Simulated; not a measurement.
## The vacancy V_O in SnO2 (P4_2/mnm) at charge +2

How does the lattice of SnO2 (P4_2/mnm) respond to V_O at charge +2, and which states lie at the filling edge? The model is a cell of 72 host atoms with 1 O taken out.

Program: an electronic-structure code. Level of theory: plane-wave PAW DFT, r2SCAN; relaxation and single points of a defect supercell at fixed charge in a uniform background. Results are calculated unless marked as measured.

## (1) Set-up

The cell holds 71 atoms: 24 Sn and 47 O. Its edges and angles: a = 9.658 Å, b = 9.658 Å, c = 9.746 Å, α = 90.0°, β = 90.0°, γ = 90.0°. It derives from SnO2 (space group P4_2/mnm). Nearest the centre at fractional (0.403, 0.597, 0.500): Sn25 at 2.09 Å, Sn67 at 2.10 Å, Sn61 at 2.10 Å, O44 at 2.65 Å, O70 at 2.96 Å, O64 at 2.96 Å, O18 at 2.96 Å, O12 at 2.96 Å. The cell carries charge +2.

The host's dielectric constants go in as inputs: (4.60, 4.60, 4.91) for the electrons alone, (13.48, 13.48, 10.42) with the ions, from a response run on this crystal (DFPT, PBEsol) at that run's own cell.

The relaxed host is scaled by +1.5 % along all axes; the dielectric constants are those of the unstrained host.

The cell's shortest repeat is 9.7 Å.

## (2) Relaxing the atoms, r2SCAN

Random displacements of about 0.05 Å break the site symmetry at the start, so that the relaxation can reach a distorted minimum if there is one. Forces are taken at one point at (¼, ¼, ¼). The cell holds 2 electrons fewer than the neutral one, with a uniform background that keeps it neutral on the whole.

File qp2.relax/input.yaml:

```yaml
crystal:
  lattice:
    - [9.65823562, 0.0, 0.0]
    - [0.0, 9.65823562, 0.0]
    - [0.0, 0.0, 9.74607506]
  atoms:
    - { symbol: Sn, position: [0.25, 0.25, 0.16666667] }
    - { symbol: Sn, position: [0.0, 0.0, 0.0] }
    - { symbol: O, position: [0.09702862, 0.40297138, 0.16666667] }
    - { symbol: O, position: [0.40297138, 0.09702862, 0.16666667] }
    - { symbol: O, position: [0.15297138, 0.15297138, 0.0] }
    - { symbol: O, position: [0.34702862, 0.34702862, 0.0] }
    - { symbol: Sn, position: [0.25, 0.25, 0.5] }
    - { symbol: Sn, position: [0.0, 0.0, 0.33333333] }
    - { symbol: O, position: [0.09702862, 0.40297138, 0.5] }
    - { symbol: O, position: [0.40297138, 0.09702862, 0.5] }
    - { symbol: O, position: [0.15297138, 0.15297138, 0.33333333] }
    - { symbol: O, position: [0.34702862, 0.34702862, 0.33333333] }
    - { symbol: Sn, position: [0.25, 0.25, 0.83333333] }
    - { symbol: Sn, position: [0.0, 0.0, 0.66666667] }
    - { symbol: O, position: [0.09702862, 0.40297138, 0.83333333] }
    - { symbol: O, position: [0.40297138, 0.09702862, 0.83333333] }
    - { symbol: O, position: [0.15297138, 0.15297138, 0.66666667] }
    - { symbol: O, position: [0.34702862, 0.34702862, 0.66666667] }
    - { symbol: Sn, position: [0.25, 0.75, 0.16666667] }
    - { symbol: Sn, position: [0.0, 0.5, 0.0] }
    - { symbol: O, position: [0.09702862, 0.90297138, 0.16666667] }
    - { symbol: O, position: [0.40297138, 0.59702862, 0.16666667] }
    - { symbol: O, position: [0.15297138, 0.65297138, 0.0] }
    - { symbol: O, position: [0.34702862, 0.84702862, 0.0] }
    - { symbol: Sn, position: [0.25, 0.75, 0.5] }
    - { symbol: Sn, position: [0.0, 0.5, 0.33333333] }
    - { symbol: O, position: [0.09702862, 0.90297138, 0.5] }
    - { symbol: O, position: [0.15297138, 0.65297138, 0.33333333] }
    - { symbol: O, position: [0.34702862, 0.84702862, 0.33333333] }
    - { symbol: Sn, position: [0.25, 0.75, 0.83333333] }
    - { symbol: Sn, position: [0.0, 0.5, 0.66666667] }
    - { symbol: O, position: [0.09702862, 0.90297138, 0.83333333] }
    - { symbol: O, position: [0.40297138, 0.59702862, 0.83333333] }
    - { symbol: O, position: [0.15297138, 0.65297138, 0.66666667] }
    - { symbol: O, position: [0.34702862, 0.84702862, 0.66666667] }
    - { symbol: Sn, position: [0.75, 0.25, 0.16666667] }
    - { symbol: Sn, position: [0.5, 0.0, 0.0] }
    - { symbol: O, position: [0.59702862, 0.40297138, 0.16666667] }
    - { symbol: O, position: [0.90297138, 0.09702862, 0.16666667] }
    - { symbol: O, position: [0.65297138, 0.15297138, 0.0] }
    - { symbol: O, position: [0.84702862, 0.34702862, 0.0] }
    - { symbol: Sn, position: [0.75, 0.25, 0.5] }
    - { symbol: Sn, position: [0.5, 0.0, 0.33333333] }
    - { symbol: O, position: [0.59702862, 0.40297138, 0.5] }
    - { symbol: O, position: [0.90297138, 0.09702862, 0.5] }
    - { symbol: O, position: [0.65297138, 0.15297138, 0.33333333] }
    - { symbol: O, position: [0.84702862, 0.34702862, 0.33333333] }
    - { symbol: Sn, position: [0.75, 0.25, 0.83333333] }
    - { symbol: Sn, position: [0.5, 0.0, 0.66666667] }
    - { symbol: O, position: [0.59702862, 0.40297138, 0.83333333] }
    - { symbol: O, position: [0.90297138, 0.09702862, 0.83333333] }
    - { symbol: O, position: [0.65297138, 0.15297138, 0.66666667] }
    - { symbol: O, position: [0.84702862, 0.34702862, 0.66666667] }
    - { symbol: Sn, position: [0.75, 0.75, 0.16666667] }
    - { symbol: Sn, position: [0.5, 0.5, 0.0] }
    - { symbol: O, position: [0.59702862, 0.90297138, 0.16666667] }
    - { symbol: O, position: [0.90297138, 0.59702862, 0.16666667] }
    - { symbol: O, position: [0.65297138, 0.65297138, 0.0] }
    - { symbol: O, position: [0.84702862, 0.84702862, 0.0] }
    - { symbol: Sn, position: [0.75, 0.75, 0.5] }
    - { symbol: Sn, position: [0.5, 0.5, 0.33333333] }
    - { symbol: O, position: [0.59702862, 0.90297138, 0.5] }
    - { symbol: O, position: [0.90297138, 0.59702862, 0.5] }
    - { symbol: O, position: [0.65297138, 0.65297138, 0.33333333] }
    - { symbol: O, position: [0.84702862, 0.84702862, 0.33333333] }
    - { symbol: Sn, position: [0.75, 0.75, 0.83333333] }
    - { symbol: Sn, position: [0.5, 0.5, 0.66666667] }
    - { symbol: O, position: [0.59702862, 0.90297138, 0.83333333] }
    - { symbol: O, position: [0.90297138, 0.59702862, 0.83333333] }
    - { symbol: O, position: [0.65297138, 0.65297138, 0.66666667] }
    - { symbol: O, position: [0.84702862, 0.84702862, 0.66666667] }
  host:
    repeats: [2, 2, 3]
    atoms:
      - { symbol: Sn, position: [0.5, 0.5, 0.5] }
      - { symbol: Sn, position: [0.0, 0.0, 0.0] }
      - { symbol: O, position: [0.19405723, 0.80594277, 0.5] }
      - { symbol: O, position: [0.80594277, 0.19405723, 0.5] }
      - { symbol: O, position: [0.30594277, 0.30594277, 0.0] }
      - { symbol: O, position: [0.69405723, 0.69405723, 0.0] }
total_charge: 2
basis:
  ecutwfc: 500
  xc_grid: 2
hamiltonian:
  xc: r2scan
  pseudopotentials: { kind: paw, paw: { folder: soft_1 } }
kpoints:
  mp_grid: { grid: [1, 1, 1], shift: [0.25, 0.25, 0.25] }
scf:
  occupations: { method: fixed }
  max_iter: 80
output:
  forces: true
  charged_corrections:
    epsilon: [4.6, 4.6, 4.91]
    static_epsilon: [13.48, 13.48, 10.42]
    defect_position: [0.402971, 0.597029, 0.5]
relax:
  f_tol: 0.02
  max_steps: 80
  random_displacement: { amplitude: 0.05, seed: 2672 }
checkpoint:
  write: "../qp2.relax.run"
  compress: false
  write_wavefunctions: true
  write_every: 100000
```

On the command line:

```sh
$ dft run input.yaml --threads 4 --pin off --max-ram 15073MiB --backend cpu --events-out ev --progress --plain --runs-dir out
```

Numbers of over 12 decimals in the logs are rounded to 6 here.

What it wrote:

```text
[... repeated set-up lines and file paths are left out, and long positions are rounded to six places ...]
Engine: dft, aarch64-unknown-linux-gnu
Pseudopotentials: kind: paw
Pseudopotential: Sn, paw, valence charge 14, recommended cutoff 500 eV (meta_gga), soft_1/Sn.paw
Pseudopotential: O, paw, valence charge 6, recommended cutoff 500 eV (meta_gga), soft_1/O.paw
Functional definition: r2SCAN
  parameter k0 = 0.174
  parameter k1 = 0.065
  parameter a1 = 4.9479
  exchange = r2scan_x(k0 = k0, k1 = k1, a1 = a1)
  correlation = r2scan_c
Crystal: 71 atoms, lattice volume = 909.129 Å³
Basis set: ecut = 500 eV, 23095 PW (Γ), exchange–correlation on 144×144×144 points (8 copies of the dense FFT grid, shifted against one another)
Bands: 379, of which v1, the nominal top of the filled ones, is band 308 counted from 1 (307 counted from 0)
Symmetry: 1 space group operations
k-points: 1
Non-local potential: Sn, projectors of the file, l = 0: 2, l = 1: 2, l = 2: 2, l = 3: 1
Non-local potential: O, projectors of the file, l = 0: 2, l = 1: 2, l = 2: 1
PAW form: soft (Blöchl's): semilocal exchange-correlation on the pseudo side does not see the compensation charge
PAW frozen core: Sn, regenerated for the run's functional (the file was generated under x = pbe(κ = 0.804, μ = 0.219515), c = pbe(β = 0.066725))
PAW frozen core: O, regenerated for the run's functional (the file was generated under x = pbe(κ = 0.804, μ = 0.219515), c = pbe(β = 0.066725))
PAW one-centre angular grid: Sn, 590 points (default); XC on 160 Gauss nodes
PAW one-centre angular grid: O, 302 points (default); XC on 160 Gauss nodes
Initial density: superposition of atomic densities (chi_scale 0.1, normalization cell, long waves kept (reshape's long-wave potential 0.29 eV rms))
Initial wavefunctions: pseudopotential atomic-orbital guess
Functional: x = r2scan, c = r2scan; τ floored in thin density (d = 2e-4 eV/Å³)
SCF iter   1: F=—  HF=-171680.453737 eV  |F-HF|=—  |Δ(HF+E_count)|=         —  Δρ=8.20e-2  dr2=5.02e1  dr2_τ=5.28e0  ethr=3.10e-3  ⟨swp⟩=4.0  Hψ=1199  notcnv=0  defer=68
preconditioner: auto → Resta (q_TF=auto, 2.557 Å⁻¹)  ε∞=3.2  [insulator: Δε(μ)=1.170 eV  Ē_g=20.567 eV  n_scr=250 (ndim 8)  ℏωp=30.6 eV  f_vac=0.000  ε∞_Penn≈3.2]
SCF iter   2: F=—  HF=-171674.017976 eV  |F-HF|=—  |Δ(HF+E_count)|=    6.44e0  Δρ=4.07e-2  dr2=8.01e0  dr2_τ=8.45e-1  ethr=3.10e-3  ⟨swp⟩=3.0  Hψ=602  notcnv=0  defer=68
SCF iter   3: F=—  HF=-171675.325425 eV  |F-HF|=—  |Δ(HF+E_count)|=    1.31e0  Δρ=1.48e-2  dr2=1.91e0  dr2_τ=1.32e-1  ethr=1.30e-3  ⟨swp⟩=4.0  Hψ=624  notcnv=0  defer=68
SCF iter   4: F=—  HF=-171675.431329 eV  |F-HF|=—  |Δ(HF+E_count)|=   1.06e-1  Δρ=1.35e-2  dr2=3.39e0  dr2_τ=1.08e-1  ethr=3.10e-4  ⟨swp⟩=3.0  Hψ=558  notcnv=0  defer=69
SCF iter   5: F=—  HF=-171675.368525 eV  |F-HF|=—  |Δ(HF+E_count)|=   6.28e-2  Δρ=4.32e-3  dr2=2.38e-1  dr2_τ=1.66e-2  ethr=3.10e-4  ⟨swp⟩=2.0  Hψ=401  notcnv=0  defer=69
SCF iter   6: F=—  HF=-171675.367273 eV  |F-HF|=—  |Δ(HF+E_count)|=   1.25e-3  Δρ=2.65e-3  dr2=1.29e-1  dr2_τ=2.96e-3  ethr=3.87e-5  ⟨swp⟩=2.0  Hψ=413  notcnv=0  defer=69
SCF iter   7: F=—  HF=-171675.361891 eV  |F-HF|=—  |Δ(HF+E_count)|=   5.38e-3  Δρ=1.80e-3  dr2=6.76e-2  dr2_τ=1.24e-3  ethr=2.10e-5  ⟨swp⟩=2.0  Hψ=314  notcnv=0  defer=69
SCF iter   8: F=—  HF=-171675.354254 eV  |F-HF|=—  |Δ(HF+E_count)|=   7.64e-3  Δρ=6.65e-4  dr2=8.81e-3  dr2_τ=1.54e-4  ethr=1.10e-5  ⟨swp⟩=2.0  Hψ=389  notcnv=0  defer=69
SCF iter   9: F=—  HF=-171675.354515 eV  |F-HF|=—  |Δ(HF+E_count)|=   2.61e-4  Δρ=2.61e-4  dr2=9.96e-4  dr2_τ=4.47e-5  ethr=1.43e-6  ⟨swp⟩=2.0  Hψ=389  notcnv=0  defer=69
SCF iter  10: F=—  HF=-171675.354445 eV  |F-HF|=—  |Δ(HF+E_count)|=   6.95e-5  Δρ=1.05e-4  dr2=1.37e-4  dr2_τ=7.89e-6  ethr=1.62e-7  ⟨swp⟩=2.0  Hψ=460  notcnv=0  defer=69
SCF iter  11: F=-171675.354441 eV  HF=-171675.354442 eV  |F-HF|=1.01e-6  |Δ(HF+E_count)|=   3.34e-6  Δρ=3.12e-5  dr2=9.54e-6  dr2_τ=7.87e-7  ethr=1.62e-9  ⟨swp⟩=3.0  Hψ=1343  notcnv=0
SCF 1 converged in 11 iterations: F = -171675.354441 eV  dr2 = 9.54e-6
  greatest PAW one-centre occupation: 0.995 electrons in one spin orbital (limit 2), on the Sn atom at site 30 (counted from 0), in its partial waves of l = 2
relax step   1: F+E_penalty+E_count = -171675.35444090 eV  Δ(F+E_penalty+E_count) = +0.000e0 eV  max|allowed force component| = 4.094e0 eV/Å  Δτ_max = 0.0000 Å  (11 SCF iters, dr2 threshold 1.00e-5 eV, accepted)
[... the SCF cycles and remarks between the steps are left out from here to the last step ...]
relax step   2: F+E_penalty+E_count = -171678.58403723 eV  Δ(F+E_penalty+E_count) = -3.230e0 eV  max|allowed force component| = 1.032e0 eV/Å  Δτ_max = 0.1995 Å  (7 SCF iters, dr2 threshold 1.00e-4 eV, accepted)
relax step   3: F+E_penalty+E_count = -171679.18357587 eV  Δ(F+E_penalty+E_count) = -5.995e-1 eV  max|allowed force component| = 4.121e-1 eV/Å  Δτ_max = 0.1389 Å  (7 SCF iters, dr2 threshold 6.65e-5 eV, accepted)
relax step   4: F+E_penalty+E_count = -171679.22619242 eV  Δ(F+E_penalty+E_count) = -4.262e-2 eV  max|allowed force component| = 4.692e-2 eV/Å  Δτ_max = 0.0327 Å  (6 SCF iters, dr2 threshold 1.08e-5 eV, accepted)
SCF iter   1: F=—  HF=-171679.225253 eV  |F-HF|=—  |Δ(HF+E_count)|=         —  Δρ=4.39e-4  dr2=9.55e-4  dr2_τ=5.10e-3  ethr=1.63e-6  ⟨swp⟩=5.0  Hψ=848  notcnv=0  defer=69
SCF iter   2: F=—  HF=-171679.225801 eV  |F-HF|=—  |Δ(HF+E_count)|=   5.48e-4  Δρ=1.98e-4  dr2=1.80e-4  dr2_τ=1.27e-5  ethr=1.55e-7  ⟨swp⟩=2.0  Hψ=721  notcnv=0  defer=69
SCF iter   3: F=—  HF=-171679.225841 eV  |F-HF|=—  |Δ(HF+E_count)|=   4.01e-5  Δρ=6.57e-5  dr2=3.11e-5  dr2_τ=3.66e-6  ethr=2.93e-8  ⟨swp⟩=2.0  Hψ=620  notcnv=0  defer=67
SCF iter   4: F=—  HF=-171679.226920 eV  |F-HF|=—  |Δ(HF+E_count)|=   1.08e-3  Δρ=3.47e-5  dr2=8.55e-6  dr2_τ=9.82e-7  ethr=5.05e-9  ⟨swp⟩=2.0  Hψ=619  notcnv=0  defer=67
SCF iter   5: F=—  HF=-171679.226921 eV  |F-HF|=—  |Δ(HF+E_count)|=   6.36e-7  Δρ=7.21e-6  dr2=5.19e-7  dr2_τ=3.98e-8  ethr=1.39e-9  ⟨swp⟩=2.0  Hψ=498  notcnv=0  defer=67
SCF iter   6: F=—  HF=-171679.226921 eV  |F-HF|=—  |Δ(HF+E_count)|=   9.99e-8  Δρ=4.22e-6  dr2=1.28e-7  dr2_τ=1.54e-8  ethr=1.62e-11  ⟨swp⟩=5.0  Hψ=1371  notcnv=0
SCF iter   7: F=-171679.226921 eV  HF=-171679.226921 eV  |F-HF|=3.81e-9  |Δ(HF+E_count)|=   7.65e-9  Δρ=1.73e-6  dr2=2.18e-8  dr2_τ=2.20e-9  ethr=1.62e-11  ⟨swp⟩=4.0  Hψ=1138  notcnv=0
SCF 5 converged in 7 iterations: F = -171679.226921 eV  dr2 = 2.18e-8
relax step   5: F+E_penalty+E_count = -171679.22692076 eV  Δ(F+E_penalty+E_count) = -7.283e-4 eV  max|allowed force component| = 5.271e-3 eV/Å  Δτ_max = 0.0034 Å  (7 SCF iters, accepted)
NSCF: frozen V_eff on 1 k-points
the band table was solved once a step of the walk had ended and its energy, with any forces and stress, was formed, with the checks that follow a solve (1639 applications of the Hamiltonian). They found nothing against the state; [...]
iter 1 solved again at ethr=3.55e-12 eV; its pass at ethr=3.10e-3 eV (dr2=2.19e-8 eV) is discarded
SCF iter   1: F=—  HF=-171679.226921 eV  |F-HF|=—  |Δ(HF+E_count)|=         —  Δρ=1.73e-6  dr2=2.18e-8  dr2_τ=2.19e-9  ethr=3.55e-12  ⟨swp⟩=2.0  Hψ=1359  notcnv=0
SCF iter   2: F=-171679.226921 eV  HF=-171679.226921 eV  |F-HF|=1.28e-9  |Δ(HF+E_count)|=   2.82e-9  Δρ=8.12e-7  dr2=4.78e-9  dr2_τ=4.80e-10  ethr=3.54e-12  ⟨swp⟩=3.0  Hψ=832  notcnv=0
SCF 6 converged in 2 iterations: F = -171679.226921 eV  dr2 = 4.78e-9
NSCF: frozen V_eff on 1 k-points
the band table was solved once a step of the walk had ended and its energy, with any forces and stress, was formed, with the checks that follow a solve (1192 applications of the Hamiltonian). They found nothing against the state; [...]
SCF converged after 2 iterations
Free energy (F): -171679.226921 eV
Harris-Foulkes:  -171679.226921 eV  (|F-HF|=1.28e-9)
Internal energy: -171679.226921 eV  (E = F + TS)
E sigma→0 (E₀):  -171679.226921 eV
Fermi energy:    8.029424 eV
--- Per-component energies (eV) ---
  E_band       = -2400.556560
  E_kinetic    = 11985.941617
  E_local      = -39833.661210  (includes V_loc(G=0)·N_el)
  E_nonlocal   = 5902.797327
  E_hartree    = 18076.455262
  E_xc         = -6044.623944
  E_vxc        = -6755.337621  (∫ρ·V_xc dr)
  E_paw        = -113336.402231  (= ΣΔE_a)
  E_vpaw       = -10279.292793  (= ΣTr[D̂ρ^β])
  E_aug_tail   = 0.014465  (compensation charges beyond the density's cutoff)
  E_vtau       = 426.071788  (kinetic-family band-sum trace: ∫τ·v_τ [+ j·A + Jᵃ·Aᵃ] dr)
  E_ewald      = -48445.894682
  E_core_change = 16.146476  (= ΣΔE_core)
  E_smearing   = -0.000000  (= −TS)
  E_closure    = -0.000000  (closes the sum)
  E_deformation_potential = 33.556853  (in the stress; not in F)
  Σ components = -171679.226921   (vs F -171679.226921, Δ=0.00e0)
--- Forces (eV/Å), atoms counted from 1 ---
  atom   1  Sn     0.00114527     0.00141832    -0.00026097
  atom   2  Sn     0.00128493    -0.00079963     0.00006558
  [... 22 atoms left out ...]
  atom  25  Sn    -0.00143958    -0.00081623     0.00023862
  [... 2 atoms left out ...]
  atom  28  O      0.00077122    -0.00035666    -0.00012475
  atom  29  O     -0.00001928     0.00058949     0.00050711
  [... 4 atoms left out ...]
  atom  34  O      0.00056434    -0.00062080    -0.00005706
  atom  35  O     -0.00022691     0.00055514    -0.00064770
  [... 8 atoms left out ...]
  atom  44  O      0.00049724     0.00098078    -0.00052234
  [... 16 atoms left out ...]
  atom  61  Sn    -0.00173096     0.00115886     0.00105995
  [... 2 atoms left out ...]
  atom  64  O      0.00301328     0.00281421    -0.00233785
  [... 2 atoms left out ...]
  atom  67  Sn    -0.00246489     0.00117213    -0.00160413
  [... 2 atoms left out ...]
  atom  70  O      0.00243724     0.00279714     0.00244801
  [... 1 atom left out ...]
  max |Σ_I F_I| component: 2.52e-3 eV/Å
--- Charged-cell corrections in eV (Makov–Payne, q = +2.000 e, ε = [13.480, 13.480, 10.420]) ---
  F (periodic)     = -171679.226921  (uncorrected; the corrections below are reported, never added to it)
  E_corr1          = +0.677357  (monopole, q²α_M/2ε̄L, of the cell on which ε is isotropic)
  F Makov-Payne    = -171678.549563  (F + E_corr1; no measured alignment; for a localised charge, not one spread in a band: unchecked)
  no potential alignment in this run, which stands beside a crystal: run the host's input off dft write-host-input, and read the two finished runs by dft place-levels (neither reads a slab, a wire or a sheet, whose cell leaves a vacuum)
--- Band table (eV) ---
  k-point 0: bands = ["-13.7014", "-13.6187", "-13.5614", "-13.5396", [... 371 left out ...] "19.5603", "19.5922", "19.6526", "19.6634"]
--- Relaxed structure (5 steps of the walk, 5 accepted, 0 SCFs on fresh bases) ---
  F+E_penalty+E_count = -171679.22692076 eV   max|allowed force component| = 5.271e-3 eV/Å
  atoms:
    - { symbol: Sn, position: [0.248908, 0.250368, 0.166091] }
    - { symbol: Sn, position: [0.004717, -0.004583, -2.1886251628233688e-5] }
    [... 22 atoms left out ...]
    - { symbol: Sn, position: [0.230592, 0.769564, 0.499972] }
    [... 2 atoms left out ...]
    - { symbol: O, position: [0.159509, 0.650944, 0.339001] }
    - { symbol: O, position: [0.349246, 0.840548, 0.338983] }
    [... 4 atoms left out ...]
    - { symbol: O, position: [0.159575, 0.650918, 0.660961] }
    - { symbol: O, position: [0.349217, 0.840619, 0.660947] }
    [... 8 atoms left out ...]
    - { symbol: O, position: [0.586244, 0.413849, 0.499966] }
    [... 16 atoms left out ...]
    - { symbol: Sn, position: [0.514053, 0.486028, 0.317770] }
    [... 2 atoms left out ...]
    - { symbol: O, position: [0.647579, 0.651895, 0.335270] }
    [... 2 atoms left out ...]
    - { symbol: Sn, position: [0.514112, 0.486081, 0.682158] }
    [... 2 atoms left out ...]
    - { symbol: O, position: [0.647678, 0.651888, 0.664711] }
    [... 1 atom left out ...]
```

Wall time 2.6 min (4 threads of Arm Neoverse V2, shared host); peak memory 2.8 GiB; 9.9 min of CPU time.

The steps of the relaxation:

```csv
step,energy less that of the first step (eV),largest force component (eV/Å)
1,0.0000,4.0939
2,-3.2296,1.0316
3,-3.8291,0.4121
4,-3.8718,0.0469
5,-3.8725,0.0053
```

The atoms that moved most (Å, from the sites as typed, ahead of the random displacement):

```csv
atom,dx,dy,dz,length
Sn25,-0.188,0.189,0.000,0.266
Sn61,0.135,-0.135,-0.151,0.244
Sn67,0.135,-0.135,0.151,0.244
O44,-0.105,0.105,0.000,0.148
O27,-0.100,0.099,0.000,0.141
O38,0.046,-0.046,-0.100,0.119
O50,0.046,-0.046,0.100,0.119
O29,0.021,-0.063,0.055,0.086
```

The largest force component ends at 0.0053 eV/Å, within the tolerance of 0.02 eV/Å. The energy fell by 3.87 eV, counted from the randomly displaced start.

Neighbours of the ideal centre at the end:

```csv
atom,distance (Å)
Sn67,2.335
Sn61,2.336
Sn25,2.356
O44,2.503
O34,2.874
O28,2.874
O29,2.875
O35,2.875
O18,2.904
O12,2.905
O64,2.905
O70,2.906
```

[end of part 1 of 2]

[Logs are printed without paths, hosts, clocks, repeated set-up lines and the standing remarks that a program may print on its own settings, such as how far it seeks lower states.]

[Hosts, paths, dates, database ids (printed as entryN), source tags and the programs' standing remarks are cut or masked in the printed files.]

[A defect's name tells the site on which it was built; relaxed atoms can leave that site.]

[For some hosts the program warned that the k-mesh of the response run may be too coarse for force constants and the static dielectric constant; such warnings are not shown here.]
